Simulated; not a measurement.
# NaMoO2: which magnetic order is lowest, part 2 of 2

Does NaMoO2 prefer parallel or opposed moments?

Plane-wave spin-polarised DFT; first run at r²SCAN with U = 0.8 eV on Mo d; each input names its own settings.

So far, largest site moment (μB): step 2 (start 1: ferro +) 1.77; step 3 (start 2: antiferro q=(1/2,1/2,1/2) +−) 1.77; step 4 (order 3, typed as antiferro q=(0,0,1/2) +−) 1.70.

In doubt: couplings from runs with rigid moments are approximate, which bears on exchange couplings and what follows from them.

### 5. Run 4 (antiferro q=(0,1/2,1/2) +−)

Level of this step: r²SCAN with U = 0.8 eV on Mo d; plane-wave spin-polarised DFT, collinear, default PAW files, self-consistent single point.

The density is converged from the given moments; the state reached depends on that start.

To compare like with like, the orbital state of the lowest run so far is carried over.

The cell is doubled to 8 atoms to hold this order.

This run holds the same structure in another cell (b 5.543 → 11.086 Å, c 11.086 → 10.604 Å, α 33.9 → 17.0°, β 33.9 → 29.8°).

The input, input.yaml:

```yaml
crystal:
  lattice:
    - [1.616775398, 0.9334457113, 5.2193168099]
    - [-3.233550796, 1.8668914226, 10.4386336198]
    - [-1.616775398, -0.9334457112, 10.4386336198]
  atoms:
    - { symbol: Na, position: [0.5, 0.0, 0.5] }
    - { symbol: Na, position: [0.5, 0.5, 0.5] }
    - { symbol: Mo, position: [0.0, 0.0, 0.0], spin: 2.0 }
    - { symbol: Mo, position: [0.0, 0.5, 0.0], spin: -2.0 }
    - { symbol: O, position: [0.26510395, 0.0, 0.26510395] }
    - { symbol: O, position: [0.26510395, 0.5, 0.26510395] }
    - { symbol: O, position: [0.73489605, 0.0, 0.73489605] }
    - { symbol: O, position: [0.73489605, 0.5, 0.73489605] }
magnetization:
  spin_polarized: true
kpoints:
  mp_grid: { grid: [10, 5, 10] }
hamiltonian:
  xc: r2scan
  hubbard:
    occupation_matrices:
      a1_more:
        matrix:
          - [0.9734, 0.0, 0.0021, -0.0073, 0.0]
          - [0.0, 0.5989, 0.0, 0.0, 0.3342]
          - [0.0021, 0.0, 0.5973, 0.3317, 0.0]
          - [-0.0073, 0.0, 0.3317, 0.7026, 0.0]
          - [0.0, 0.3342, 0.0, 0.0, 0.6714]
      a1_less:
        matrix:
          - [0.1354, 0.0, 0.0005, -0.0031, 0.0]
          - [0.0, 0.224, 0.0, 0.0, -0.0681]
          - [0.0005, 0.0, 0.2085, -0.0673, 0.0]
          - [-0.0031, 0.0, -0.0673, 0.1831, 0.0]
          - [0.0, -0.0681, 0.0, 0.0, 0.183]
    sites:
      - { site: 2, l: d, u_eff: 0.8, starting_ns: [{ spin: up, occupation_matrix: a1_more }, { spin: down, occupation_matrix: a1_less }] }
      - { site: 3, l: d, u_eff: 0.8, starting_ns: [{ spin: up, occupation_matrix: a1_less }, { spin: down, occupation_matrix: a1_more }] }
scf:
  occupations: { method: fermi_dirac, width: 0.05 }
  lower_state_search: "off"
checkpoint:
  write: ground.run
  compress: false
  write_wavefunctions: false
  write_every: 100000
```

Launch:

```
$ dft run input.yaml --threads 2 --pin off --max-ram 5120MiB --backend cpu --events-out ev --progress --plain --runs-dir out
```

Numbers of over 12 decimals in the logs are rounded to 6 here.

What it wrote:

```text
Warning: crystal.symmetry: narrowed to the stabiliser of the occupation matrices — unitary ops 4 → 2, anti-unitary 4 → 2; lowered by the specified shells (site 2, l: d), (site 3, l: d); largest admitted image defect 2.2e-16, smallest excluded 2.3e-2 — at a splitting's scale: the group the occupation matrices' own texture admits
[...]
Crystal: 8 atoms, lattice volume = 94.522 Å³
[...]
Free energy (F): -15189.590166 eV
[...]
Internal energy: -15189.590166 eV  (E = F + TS)
E sigma→0 (E₀):  -15189.590166 eV
Fermi energy:    12.194191 eV
[...]
--- Specified on-site occupations, and those of the state reported ---
  electrons in the specified blocks: 8.9552 specified, 8.9551 found
[...]
Occupation matrices written to <dir>
[key lines of the parts left out:]
SCF converged after 15 iterations
Magnetization: 0.0000 μB (35.0000 up, 35.0000 down)
```

The job ended after 2.3 min (2 threads of Arm Neoverse V2, shared host; peak memory 2.3 GiB).

The run ends antiferromagnetic, with moments up to 1.70 μB, 28.7 meV an atom below the first run in free energy.

### 6. Start 5: antiferro q=(0,0,1/2) +−

An open shell under U can end in several orbital states, so this order is run again from the occupation matrices of the lowest run so far.

The input, input.yaml:

```yaml
crystal:
  lattice:
    - [1.616775398, 0.9334457113, 5.2193168099]
    - [-1.616775398, 0.9334457113, 5.2193168099]
    - [0.0, -3.733782845, 10.4386336198]
  atoms:
    - { symbol: Na, position: [0.5, 0.5, 0.25] }
    - { symbol: Na, position: [0.5, 0.5, 0.75] }
    - { symbol: Mo, position: [0.0, 0.0, 0.0], spin: 2.0 }
    - { symbol: Mo, position: [0.0, 0.0, 0.5], spin: -2.0 }
    - { symbol: O, position: [0.26510395, 0.26510395, 0.132551975] }
    - { symbol: O, position: [0.26510395, 0.26510395, 0.632551975] }
    - { symbol: O, position: [0.73489605, 0.73489605, 0.367448025] }
    - { symbol: O, position: [0.73489605, 0.73489605, 0.867448025] }
magnetization:
  spin_polarized: true
kpoints:
  mp_grid: { grid: [10, 10, 5] }
hamiltonian:
  xc: r2scan
  hubbard:
    occupation_matrices:
      a1_more:
        matrix:
          - [0.9733, -0.0019, -0.0011, 0.0036, 0.0063]
          - [-0.0019, 0.5978, -0.0007, -0.001, 0.3324]
          - [-0.0011, -0.0007, 0.5986, 0.3336, -0.001]
          - [0.0036, -0.001, 0.3336, 0.6792, 0.0135]
          - [0.0063, 0.3324, -0.001, 0.0135, 0.6948]
      a1_less:
        matrix:
          - [0.1354, -0.0004, -0.0002, 0.0016, 0.0028]
          - [-0.0004, 0.2124, -0.0067, 0.0003, -0.0675]
          - [-0.0002, -0.0067, 0.2201, -0.0679, 0.0004]
          - [0.0016, 0.0003, -0.0679, 0.1829, 0.0001]
          - [0.0028, -0.0675, 0.0004, 0.0001, 0.183]
    sites:
      - { site: 2, l: d, u_eff: 0.8, starting_ns: [{ spin: up, occupation_matrix: a1_more }, { spin: down, occupation_matrix: a1_less }] }
      - { site: 3, l: d, u_eff: 0.8, starting_ns: [{ spin: up, occupation_matrix: a1_less }, { spin: down, occupation_matrix: a1_more }] }
scf:
  occupations: { method: fermi_dirac, width: 0.05 }
  lower_state_search: "off"
checkpoint:
  write: ground.run
  compress: false
  write_wavefunctions: false
  write_every: 100000
```

What it wrote:

```text
[...]
Crystal: 8 atoms, lattice volume = 94.522 Å³
Basis set: ecut = 500 eV, 2397 PW (Γ), FFT grids on a1−a2, a2, −a1−a2+a3, exchange–correlation on 96×180×180 points (64 copies of the dense FFT grid, shifted against one another)
Bands: 45, of which v1, the nominal top of the filled ones, is band 35 counted from 1 (34 counted from 0)
Symmetry: 2 space group operations
[...]
Free energy (F): -15189.589859 eV
[...]
Internal energy: -15189.589859 eV  (E = F + TS)
E sigma→0 (E₀):  -15189.589859 eV
Fermi energy:    12.186901 eV
[...]
--- Specified on-site occupations, and those of the state reported ---
  electrons in the specified blocks: 8.9550 specified, 8.9550 found
[...]
Occupation matrices written to <dir>
[key lines of the parts left out:]
SCF converged after 16 iterations
Magnetization: 0.0000 μB (35.0000 up, 35.0000 down)
```

The job ended after 2.9 min (2 threads; peak memory 2.3 GiB).

The run ends antiferromagnetic, with moments up to 1.70 μB, 28.6 meV an atom below the first run in free energy.

It ends on the same state as the earlier run of this order.

### 7. Start 6: antiferro q=(1/2,1/2,1/2) +−

An open shell under U can end in several orbital states, so this order is run again from the occupation matrices of the lowest run so far.

input.yaml, the sections that differ from step 6:

```yaml
crystal:
  lattice:
    - [3.233550796, 1.8668914226, 10.4386336198]
    - [0.0, 1.8668914226, 10.4386336198]
    - [1.616775398, -0.9334457112, 10.4386336198]
  atoms:
    - { symbol: Na, position: [0.75, 0.5, 0.5] }
    - { symbol: Na, position: [0.25, 0.5, 0.5] }
    - { symbol: Mo, position: [0.0, 0.0, 0.0], spin: 2.0 }
    - { symbol: Mo, position: [0.5, 0.0, 0.0], spin: -2.0 }
    - { symbol: O, position: [0.867448025, 0.26510395, 0.26510395] }
    - { symbol: O, position: [0.367448025, 0.26510395, 0.26510395] }
    - { symbol: O, position: [0.632551975, 0.73489605, 0.73489605] }
    - { symbol: O, position: [0.132551975, 0.73489605, 0.73489605] }
kpoints:
  mp_grid: { grid: [5, 10, 10] }
# magnetization, hamiltonian, scf, checkpoint: as in step 6
```

What it wrote:

```text
[...]
Crystal: 8 atoms, lattice volume = 94.522 Å³
Basis set: ecut = 500 eV, 2373 PW (Γ), FFT grids on a1−a3, a2−a3, a3, exchange–correlation on 96×96×320 points (64 copies of the dense FFT grid, shifted against one another)
Bands: 45, of which v1, the nominal top of the filled ones, is band 35 counted from 1 (34 counted from 0)
Symmetry: 2 space group operations
[...]
Free energy (F): -15189.366237 eV
[...]
Internal energy: -15189.366237 eV  (E = F + TS)
E sigma→0 (E₀):  -15189.366237 eV
Entropy (-TS):   -0.000000 eV (-0.000 meV/atom)
Fermi energy:    12.135127 eV
[...]
--- Specified on-site occupations, and those of the state reported ---
  electrons in the specified blocks: 8.9550 specified, 8.9459 found
[...]
Occupation matrices written to <dir>
[key lines of the parts left out:]
SCF converged after 16 iterations
Magnetization: 0.0000 μB (35.0000 up, 35.0000 down)
```

Elapsed: 86 s, on 2 threads; peak memory 2.1 GiB; 2.8 min of CPU time.

The run ends antiferromagnetic, with moments up to 1.77 μB, 0.664 meV an atom below the first run in free energy.

It ends on the same state as the earlier run of this order.

### 8. Start 7: ferro +

The same order again, its shells started from the orbital state of the lowest run.

The input, input.yaml:

```yaml
crystal:
  lattice:
    - [1.616775398, 0.9334457113, 5.2193168099]
    - [-1.616775398, 0.9334457113, 5.2193168099]
    - [0.0, -1.8668914225, 5.2193168099]
  atoms:
    - { symbol: Na, position: [0.5, 0.5, 0.5] }
    - { symbol: Mo, position: [0.0, 0.0, 0.0], spin: 2.0 }
    - { symbol: O, position: [0.26510395, 0.26510395, 0.26510395] }
    - { symbol: O, position: [0.73489605, 0.73489605, 0.73489605] }
magnetization:
  spin_polarized: true
kpoints:
  mp_grid: { grid: [10, 10, 10] }
hamiltonian:
  xc: r2scan
  hubbard:
    occupation_matrices:
      a1_more:
        matrix:
          - [0.9733, -0.0019, -0.0011, 0.0036, 0.0063]
          - [-0.0019, 0.5978, -0.0007, -0.001, 0.3324]
          - [-0.0011, -0.0007, 0.5986, 0.3336, -0.001]
          - [0.0036, -0.001, 0.3336, 0.6792, 0.0135]
          - [0.0063, 0.3324, -0.001, 0.0135, 0.6948]
      a1_less:
        matrix:
          - [0.1354, -0.0004, -0.0002, 0.0016, 0.0028]
          - [-0.0004, 0.2124, -0.0067, 0.0003, -0.0675]
          - [-0.0002, -0.0067, 0.2201, -0.0679, 0.0004]
          - [0.0016, 0.0003, -0.0679, 0.1829, 0.0001]
          - [0.0028, -0.0675, 0.0004, 0.0001, 0.183]
    sites:
      - { site: 1, l: d, u_eff: 0.8, starting_ns: [{ spin: up, occupation_matrix: a1_more }, { spin: down, occupation_matrix: a1_less }] }
scf:
  occupations: { method: fermi_dirac, width: 0.05 }
  lower_state_search: "off"
checkpoint:
  write: ground.run
  compress: false
  write_wavefunctions: false
  write_every: 100000
```

What it wrote:

```text
[...]
Crystal: 4 atoms, lattice volume = 47.261 Å³
Basis set: ecut = 500 eV, 1189 PW (Γ), FFT grids on a1−a3, a2−a3, a3, exchange–correlation on 96×96×180 points (64 copies of the dense FFT grid, shifted against one another)
Bands: 23, of which v1, the nominal top of the filled ones, is band 18 counted from 1 (17 counted from 0)
Symmetry: 2 space group operations
[...]
Free energy (F): -7594.680462 eV
[...]
Internal energy: -7594.680462 eV  (E = F + TS)
E sigma→0 (E₀):  -7594.680462 eV
Entropy (-TS):   -0.000000 eV (-0.000 meV/atom)
Fermi energy:    12.085361 eV
[...]
--- Specified on-site occupations, and those of the state reported ---
  electrons in the specified blocks: 4.4775 specified, 4.4723 found
[...]
Occupation matrices written to <dir>
[key lines of the parts left out:]
SCF converged after 16 iterations
Magnetization: 3.0000 μB (19.0000 up, 16.0000 down)
```

It took 89 s on 2 threads; peak memory 1.4 GiB.

The run ends ferromagnetic, with moments up to 1.77 μB.

It ends on the same state as the earlier run of this order.

### 9. Energies of the orders

Lowest of the starts tried; no proof of the ground state. Ranking, by row:

| typed order | final state | order kept | energy over the lowest (meV an atom) | energy (meV a magnetic atom) | largest moment (μB) | net moment (μB a cell) | atoms |
| --- | --- | --- | --- | --- | --- | --- | --- |
| antiferro q=(0,1/2,1/2) +- | antiferromagnetic | yes | 0 | 0 | 1.704 | 0 | 8 |
| antiferro q=(0,0,1/2) +- | antiferromagnetic | yes | 0.038 | 0.153 | 1.704 | 0 | 8 |
| antiferro q=(1/2,1/2,1/2) +- | antiferromagnetic | yes | 27.99 | 112 | 1.771 | 0 | 8 |
| ferro + | ferromagnetic | yes | 28.66 | 114.6 | 1.773 | 3 | 4 |

### 10. Do the couplings give these energies?

Couplings from a run on the lowest state (rigid moments), the nearest shells, then any above a tenth of the largest J:

| pair | distance (Å) | mean J (meV) | range within the shell (meV) |
| --- | --- | --- | --- |
| Mo–Mo | 3.23 | -13.0 | 0.66 |
| Mo–Mo | 5.54 | -0.135 | 0.0089 |
| Mo–Mo | 5.60 | 0.221 | 0.41 |
| Mo–Mo | 6.42 | -0.0278 | 0.017 |
| Mo–Mo | 6.47 | -0.0663 | 0.11 |
| Mo–Mo | 7.19 | 0.00368 | 0 |
| Mo–Mo | 8.52 | 4.0e-5 | 0 |
| Mo–Mo | 8.56 | -0.00348 | 0.026 |

With E = −Σ J e·e over ordered pairs, summed pair by pair out to 11.63 Å, the orders cost (meV a magnetic atom):

| typed order | self-consistent | from the couplings |
| --- | --- | --- |
| antiferro q=(0,1/2,1/2) +- | 0.0 | 0.0 |
| antiferro q=(0,0,1/2) +- | 0.2 | 1.1 |
| antiferro q=(1/2,1/2,1/2) +- | 112.0 | 102.0 |
| ferro + | 114.6 | 103.9 |

### 11. What came out

```json
{
 "lowest state found": "antiferromagnetic (typed antiferro q=(0,1/2,1/2) +−)",
 "largest site moment in that state": "1.70 μB",
 "net moment a cell in that state": "0 μB",
 "next state": "antiferromagnetic, 0.153 meV a magnetic atom higher"
}
```

What this shows: Of the runs that finished, the antiferromagnetic state from the start «antiferro q=(0,1/2,1/2) +−» lies lowest, with moments up to 1.70 μB, 0.15 meV a magnetic atom below the next, another antiferromagnetic state. The two lowest states lie so close that the mesh, the functional or spin–orbit coupling could swap them. The moments on Mo change by no more than 4 % between the orders, so they keep their size. A coupling run on the lowest state with moments reads a negative rotation (-29 meV a cell at q = (0.00, 0.33, 0.00) of its cell, a point of a coarse mesh), so another order, collinear or not, may lie lower; for orders in the ranking the self-consistent energies outweigh this reading. The couplings rank the orders as the self-consistent runs do; the largest miss is 10.7 meV, on an order at 115 meV.

Caveats: Only 4 distinct end states were reached, which is no proof of the ground state: further patterns and wavevectors are not in the ranking. The cell is a computed entry of a database, at its computed volume; whether it is the phase that this substance takes at low temperature was not checked, so the results belong to this structure alone. The self-consistent state leaves out spin–orbit coupling, though moments sit on 4d or 5d atoms. The program's own search for lower states was off in the run that this rests on.

[Logs and program files are shortened in this print: banners, set-up blocks, solver, clock and traceback lines can be left out without a mark of their own.]

[Logs are printed without paths, hosts, clocks, repeated set-up lines and the standing remarks that a program may print on its own settings, such as how far it seeks lower states.]

[Hosts, paths, dates, database ids (printed as entryN), source tags and the programs' standing remarks are cut or masked in the printed files.]

[Where a cell is said to come from a database of computed structures, the database is the Materials Project.]
